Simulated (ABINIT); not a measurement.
# Cs2InAgCl6 (Fm-3m): Bethe-Salpeter spectra with ABINIT, part 2 of 2

Aim: the absorption spectrum of Cs2InAgCl6 (Fm-3m) with electron-hole interaction, and what each part of the kernel does.

ABINIT 10.8.3; PBEsol and many-body steps on it, plane waves. Known limits of the many-body steps: not at the basis limit; d shell near the gap, gap tends to lie low; no spin-orbit coupling; coarse k mesh; bindings not settled in the k mesh.

So far. Step 4 (Self-energy, 2×2×2 mesh, 190 bands, screening to 98 eV): The gap on the mesh goes from 1.04 eV to 3.12 eV, a correction of +2.07 eV. Step 5 (Excitons): The lowest state lies at 2.358 eV, 0.757 eV under the direct gap.

## (6) Triplet (no exchange term)

Level of this step: Bethe-Salpeter equation on PBEsol with a scissors shift, plane waves, norm-conserving pseudopotentials (ABINIT).

run.abi reads:

```
acell 3*1.0 Angstrom
rprim 
  0.000000000000 5.234500000000 5.234500000000
  5.234500000000 0.000000000000 5.234500000000
  5.234500000000 5.234500000000 0.000000000000
ntypat 4
znucl 55 49 47 17
natom 10
typat 1 1 2 3 4 4 4 4 4 4
xred 
  0.250000000000 0.250000000000 0.250000000000
  0.750000000000 0.750000000000 0.750000000000
  0.000000000000 0.000000000000 0.000000000000
  0.500000000000 0.500000000000 0.500000000000
  0.760210000000 0.239790000000 0.239790000000
  0.239790000000 0.760210000000 0.239790000000
  0.239790000000 0.760210000000 0.760210000000
  0.760210000000 0.239790000000 0.760210000000
  0.239790000000 0.239790000000 0.760210000000
  0.760210000000 0.760210000000 0.239790000000
pp_dirpath "pseudos"
pseudos "Cs.upf, In.upf, Ag.upf, Cl.upf"
ecut 39
ngkpt 2 2 2
nshiftk 1
shiftk 0 0 0
kptopt 1
chksymbreak 0
istwfk *1
occopt 1
irdwfk 1
optdriver 99
bs_calctype 1
mbpt_sciss 2.070 eV
bs_loband 32
nband 52
bs_exchange_term 0
bs_coulomb_term 11
bs_coupling 0
bs_algorithm 1
bs_freq_mesh 0 7 0.05 eV
zcut 0.15 eV
ecuteps 3.6
ecutwfn 19.5
inclvkb 2
irdscr 1
indata_prefix "in"
outdata_prefix "out"
tmpdata_prefix "tmp"
```

Launch:

```console
> OMP_NUM_THREADS=1 mpirun -n 4 abinit run.abi > log
```

Numbers of over 12 decimals in the logs are rounded to 6 here.

Output:

```text
.Version 10.8.3 of ABINIT. v10.8.2 released Aug 2026.

 Symmetries : space group Fm -3 m (#225); Bravais cF (face-center cubic)
[... echo of the input left out ...]
== DATASET  1 ==================================================================
-   mpi_nproc: 4, omp_nthreads: 1 (-1 if OMP is not activated)

--- !DatasetInfo
iteration_state: {dtset: 1, }
dimensions: {natom: 10, nkpt: 3, mband: 52, nsppol: 1, nspinor: 1, nspden: 1, mpw: 7992, }
cutoff_energies: {ecut:  19.5, pawecutdg:  -1.0, }
electrons: {nelect:   1.00000000E+02, charge:   0.00000000E+00, occopt:   1.00000000E+00, tsmear:   1.00000000E-02, }

 Exciton: Calculation of dielectric properties by solving the Bethe-Salpeter equation
 in frequency domain and reciprocal space on a transitions basis set.
 Based on a program developed by L. Reining, V. Olevano, F. Sottile,
 S. Albrecht, and G. Onida. Incorporated in ABINIT by M. Giantomassi.

.Using double precision arithmetic ; gwpc =  8

[... cell and pseudopotentials left out ...]
--------------------------------------------------------------------------------

 ==== K-mesh for the wavefunctions ====
 Number of points in the irreducible wedge :     3
[... list of points left out ...]
 Together with 48 symmetry operations and time-reversal symmetry
 yields     8 points in the full Brillouin Zone.

 ==== Q-mesh for the screening function ====
 Number of points in the irreducible wedge :     3
[... list of points left out ...]
 Together with 48 symmetry operations and time-reversal symmetry
 yields     8 points in the full Brillouin Zone.

 vcoul_init : cutoff-mode = AUXILIARY_FUNCTION
 q-points for optical limit:   1
     1)      0.000010    0.000020    0.000030
 setmesh: FFT mesh size selected  =    40x   40x   40
[...]
q = (  1.574324  1.574324  0.000000) [r.l.u.]
 Number of electrons calculated from density =   99.9396; Expected =  100.0000
 average of density, n =  0.051628
 r_s =    1.6660
 omega_plasma =   21.9179 [eV]

. Writing resonant excitonic Hamiltonian on file out_BSR; file size=   0.00 [Gb].
 Direct diagonalization of the resonant excitonic Hamiltonian, Matrix size= 304
. Using LAPACK sequential version.
 Excitonic eigenvalues in eV up to n=   32
   2.33369   2.33574   3.31525   3.31592   3.31607   3.64888   3.64946   3.64969
   3.74944   3.75018   3.75030   3.94502   3.94553   3.94645   4.69951   4.70230
   4.70236   4.76520   4.80389   4.87937   4.87941   4.87953   4.94735   4.95042
   4.95057   4.96402   4.98860   4.98864   5.06165   5.06659   5.10388   5.10890

 First excitonic eigenvalue=    2.33 [eV]
 Last  excitonic eigenvalue=   10.12 [eV]

 GW  direct gap       3.11  0.00 [eV]
 EXC direct gap       2.33  0.00 [eV]
 EXC binding energy   0.78  0.00 [eV]

 Excitonic eigenvalues up to the GW energy gap [eV]
  1 (  2.33  0.00)
  2 (  2.34  0.00)

 Macroscopic dielectric function:
 omega [eV] <KS_RPA_nlf>  <GW_RPA_nlf>  <BSE>
   0.0000   2.2781   0.0000   1.7953   0.0000   1.9562   0.0000
   0.0500   2.2784   0.0020   1.7954   0.0004   1.9563   0.0007
   0.1000   2.2794   0.0039   1.7956   0.0008   1.9566   0.0014
[...]
0.4000   2.2991   0.0163   1.7995   0.0032   1.9638   0.0059
   0.4500   2.3049   0.0186   1.8007   0.0036   1.9659   0.0066

 Writing KS-RPA macroscopic dielectric function without local fields to file: out_RPA_NLF_MDF
 Writing GW-RPA macroscopic dielectric function without local fields to file: out_GW_NLF_MDF
 Writing EXC Macroscopic dielectric function to file: out_EXC_MDF

== END DATASET(S) ==============================================================
================================================================================

 -outvars: echo values of variables after computation  --------
           etotal      0.0000000000E+00
            nband          52
             nkpt           3
          spgroup         225
 [... the other variables as echoed above ...]

 Calculation completed.
```

Elapsed: 47 s, on 4 MPI ranks of Arm Neoverse V1, shared host; peak memory 1.5 GiB; 3.1 min of CPU time.

The lowest triplet lies at 2.334 eV; without spin-orbit coupling triplets are dark, so no spectrum is read.

## (7) Beyond Tamm-Dancoff

run.abi: that of step 6 with these lines changed.

```diff
@@ -36,5 +36,5 @@
 nband 52
-bs_exchange_term 0
+bs_exchange_term 1
 bs_coulomb_term 11
-bs_coupling 0
+bs_coupling 1
 bs_algorithm 1
```

Output:

```text
.Version 10.8.3 of ABINIT. v10.8.2 released Aug 2026.

 Symmetries : space group Fm -3 m (#225); Bravais cF (face-center cubic)
[... echo of the input left out ...]
== DATASET  1 ==================================================================
-   mpi_nproc: 4, omp_nthreads: 1 (-1 if OMP is not activated)

--- !DatasetInfo
iteration_state: {dtset: 1, }
dimensions: {natom: 10, nkpt: 3, mband: 52, nsppol: 1, nspinor: 1, nspden: 1, mpw: 7992, }
cutoff_energies: {ecut:  19.5, pawecutdg:  -1.0, }
electrons: {nelect:   1.00000000E+02, charge:   0.00000000E+00, occopt:   1.00000000E+00, tsmear:   1.00000000E-02, }

 Exciton: Calculation of dielectric properties by solving the Bethe-Salpeter equation
 in frequency domain and reciprocal space on a transitions basis set.
 Based on a program developed by L. Reining, V. Olevano, F. Sottile,
 S. Albrecht, and G. Onida. Incorporated in ABINIT by M. Giantomassi.

.Using double precision arithmetic ; gwpc =  8

[... cell and pseudopotentials left out ...]
--------------------------------------------------------------------------------

 ==== K-mesh for the wavefunctions ====
 Number of points in the irreducible wedge :     3
[... list of points left out ...]
 Together with 48 symmetry operations and time-reversal symmetry
 yields     8 points in the full Brillouin Zone.

 ==== Q-mesh for the screening function ====
 Number of points in the irreducible wedge :     3
[... list of points left out ...]
 Together with 48 symmetry operations and time-reversal symmetry
 yields     8 points in the full Brillouin Zone.

 vcoul_init : cutoff-mode = AUXILIARY_FUNCTION
 q-points for optical limit:   1
     1)      0.000010    0.000020    0.000030
 setmesh: FFT mesh size selected  =    40x   40x   40
[...]
q = (  1.817873  0.000000  0.000000) [r.l.u.]
 q = (  0.000000  1.817873  0.000000) [r.l.u.]
 q = (  0.000000  0.000000  1.817873) [r.l.u.]
 q = (  0.000000  1.574324  1.574324) [r.l.u.]
 q = (  1.574324  0.000000  1.574324) [r.l.u.]
 q = (  1.574324  1.574324  0.000000) [r.l.u.]
 Number of electrons calculated from density =   99.9396; Expected =  100.0000
 average of density, n =  0.051628
 r_s =    1.6660
 omega_plasma =   21.9179 [eV]

. Writing resonant excitonic Hamiltonian on file out_BSR; file size=   0.00 [Gb].
. Writing coupling excitonic Hamiltonian on file out_BSC; file size=   0.00 [Gb].
. Direct diagonalization of the full excitonic Hamiltonian, Matrix size= 608
. Using LAPACK sequential version to solve FHv = ev with H positive definite.
 First excitonic eigenvalue:    2.36 [eV].
 Last  excitonic eigenvalue:   10.40 [eV].

 GW  direct gap       3.11  0.00 [eV]
 EXC direct gap       2.36  0.00 [eV]
 EXC binding energy   0.75  0.00 [eV]

 Excitonic eigenvalues up to the GW energy gap [eV]
305 (  2.36  0.00)
306 (  2.36  0.00)

 Macroscopic dielectric function:
 omega [eV] <KS_RPA_nlf>  <GW_RPA_nlf>  <BSE>
   0.0000   2.2781   0.0000   1.7953   0.0000   1.9265  -0.0000
   0.0500   2.2784   0.0020   1.7954   0.0004   1.9267   0.0007
   0.1000   2.2794   0.0039   1.7956   0.0008   1.9270   0.0013
[...]
0.4000   2.2991   0.0163   1.7995   0.0032   1.9337   0.0054
   0.4500   2.3049   0.0186   1.8007   0.0036   1.9356   0.0061

 Writing KS-RPA macroscopic dielectric function without local fields to file: out_RPA_NLF_MDF
 Writing GW-RPA macroscopic dielectric function without local fields to file: out_GW_NLF_MDF
 Writing EXC Macroscopic dielectric function to file: out_EXC_MDF

== END DATASET(S) ==============================================================
================================================================================

 -outvars: echo values of variables after computation  --------
           etotal      0.0000000000E+00
            nband          52
             nkpt           3
          spgroup         225
 [... the other variables as echoed above ...]

 Calculation completed.
```

The job ended after 60 s (4 MPI ranks; peak memory 1.5 GiB).

This step gave:

| Property | Result |
| --- | --- |
| direct gap of the transition levels | 3.115 eV |
| transitions in the window | 304 |
| lowest state | 2.36 eV |
| binding of the lowest state below the direct gap | 0.7550 eV |
| Coulomb term of one mesh cell | 0.7676 eV |

The binding is 0.98 times the screened Coulomb term of one mesh cell (0.77 eV), so it is not shown settled.

The lowest state lies at 2.360 eV, 0.755 eV under the direct gap.

## (8) Model screening

run.abi: that of step 7 with these lines changed.

```diff
@@ -34,9 +34,9 @@
 mbpt_sciss 2.070 eV
-bs_loband 32
-nband 52
+bs_loband 29
+nband 57
 bs_exchange_term 1
-bs_coulomb_term 11
-bs_coupling 1
-bs_algorithm 1
-bs_freq_mesh 0 7 0.05 eV
+bs_coulomb_term 21
+bs_coupling 0
+bs_algorithm 2
+bs_freq_mesh 0 9 0.05 eV
 zcut 0.15 eV
@@ -45,3 +45,6 @@
 inclvkb 2
-irdscr 1
+mdf_epsinf 4.04
+irdden 1
+bs_haydock_niter 300
+bs_haydock_tol -0.02 0
 indata_prefix "in"
```

Output:

```text
.Version 10.8.3 of ABINIT. v10.8.2 released Aug 2026.

 Symmetries : space group Fm -3 m (#225); Bravais cF (face-center cubic)
[... echo of the input left out ...]
== DATASET  1 ==================================================================
-   mpi_nproc: 4, omp_nthreads: 1 (-1 if OMP is not activated)

--- !DatasetInfo
iteration_state: {dtset: 1, }
dimensions: {natom: 10, nkpt: 3, mband: 57, nsppol: 1, nspinor: 1, nspden: 1, mpw: 7992, }
cutoff_energies: {ecut:  19.5, pawecutdg:  -1.0, }
[...]
0.0500   3.1711   0.0023   2.4780   0.0005   2.7245   0.0009
   0.1000   3.1722   0.0045   2.4783   0.0011   2.7250   0.0018
[...]
0.4000   3.1951   0.0189   2.4836   0.0043   2.7339   0.0072
   0.4500   3.2018   0.0215   2.4851   0.0048   2.7364   0.0082

== END DATASET(S) ==============================================================
================================================================================

 -outvars: echo values of variables after computation  --------
           etotal      0.0000000000E+00
            nband          57
             nkpt           3
          spgroup         225
 [... the other variables as echoed above ...]

 Calculation completed.
```

Run time: 3.9 min. Hardware: 4 MPI ranks; peak memory 1.5 GiB; 16 min of CPU time.

This step gave:

* direct gap of the transition levels: 3.115 eV
* transitions in the window: 1232
* Coulomb term of one mesh cell: 0.7676 eV

## (9) The runs together

Times are wall times on 4 MPI ranks of Arm Neoverse V1, shared host, good to a factor of about two.

| run | mesh | transitions | broadening (eV) | direct gap (eV) | lowest state (eV) | binding (eV) | mesh cell's term (eV) | tallest peak (eV) | height | time |
| --- | --- | --- | --- | --- | --- | --- | --- | --- | --- | --- |
| excitons | 2×2×2 | 1232 | 0.15 | 3.115 | 2.358 | 0.757 | 0.768 | 4.75 | 6.89 | 4 min |
| triplet (no exchange term) | 2×2×2 | 304 | 0.15 | 3.115 | 2.334 | 0.781 | 0.768 | - | - | 47 s |
| beyond Tamm-Dancoff | 2×2×2 | 304 | 0.15 | 3.115 | 2.360 | 0.755 | 0.768 | 4.80 | 5.79 | 60 s |
| model screening | 2×2×2 | 1232 | 0.15 | 3.115 | - | - | 0.768 | 4.80 | 6.94 | 3.9 min |

## (10) What came out

| Quantity | Value |
| --- | --- |
| excitons | lowest state 2.358 eV (not settled in the k mesh) |
| triplet (no exchange term) | lowest state 2.334 eV (not settled in the k mesh) |
| beyond Tamm-Dancoff | lowest state 2.360 eV (not settled in the k mesh) |
| model screening | tallest peak 4.8 eV |

On the 2×2×2 mesh the lowest exciton lies at 2.358 eV, 0.757 eV below the direct gap; one cell of the mesh carries a screened Coulomb term of 0.77 eV, so this binding is not shown settled. That state is dark or weak; the first strong one lies at 3.690 eV. Bindings below are those of the lowest state. Triplet (no exchange term), against «excitons (2×2×2)»: the lowest state moves by −0.025 eV (keys changed: bs_loband, nband, bs_exchange_term and bs_freq_mesh). Triplets are dark. Beyond Tamm-Dancoff, against «excitons (2×2×2)»: the lowest state stays within 0.01 eV (keys changed: bs_loband, nband, bs_coupling and bs_freq_mesh). Model screening, against «excitons (2×2×2)»: the tallest peak goes from 4.75 eV to 4.80 eV (keys changed: bs_coulomb_term, bs_algorithm, irdscr, mdf_epsinf, irdden, bs_haydock_niter and bs_haydock_tol). For «beyond Tamm-Dancoff» the program prints the energy to 0.01 eV alone, so further digits and smaller shifts mean nothing. A rigid shift treats all transitions alike. In the G0W0 table the openings from the upper filled bands to the empty bands at the same k run from +1.51 to +2.07 eV (median +1.79), where the shift is +2.07 eV, so peaks stand off by such differences. Lines within a few meV of each other can be one level split by numerical noise, or distinct levels. Screening is static and electronic alone, and only transitions inside the band window count. The 2×2×2 mesh is coarse for this cell, which bears on the long-range parts of exchange and screening. A d shell, filled or nearly so, lies near the gap. One-shot GW converges very slowly in bands there, not always from below, and on a semilocal start the gap tends to come out low; starts rich in exact exchange can overshoot instead. The many-body steps are scalar-relativistic: spin-orbit coupling is not in them.

[Paths, hosts, dates, memory and timing lines, banners, echoed tables and standing remarks are left out of the program output.]

[Logs are printed without paths, hosts, clocks, repeated set-up lines and the standing remarks that a program may print on its own settings, such as how far it seeks lower states.]

[Runs of the session that timed out or met a known fault of the program may be left out.]

[Hosts, paths, dates, database ids (printed as entryN), source tags and the programs' standing remarks are cut or masked in the printed files.]

[G0W0 gaps are taken among the corrected bands and points alone; a level outside them can change the order at an edge.]

[Where the unnamed code stands beside ABINIT at settings called matched, ABINIT's density can come from a denser mesh and the files from another edition; pairs whose starting gaps differed by over 0.03 eV were left out, so agreement reads better than it is.]
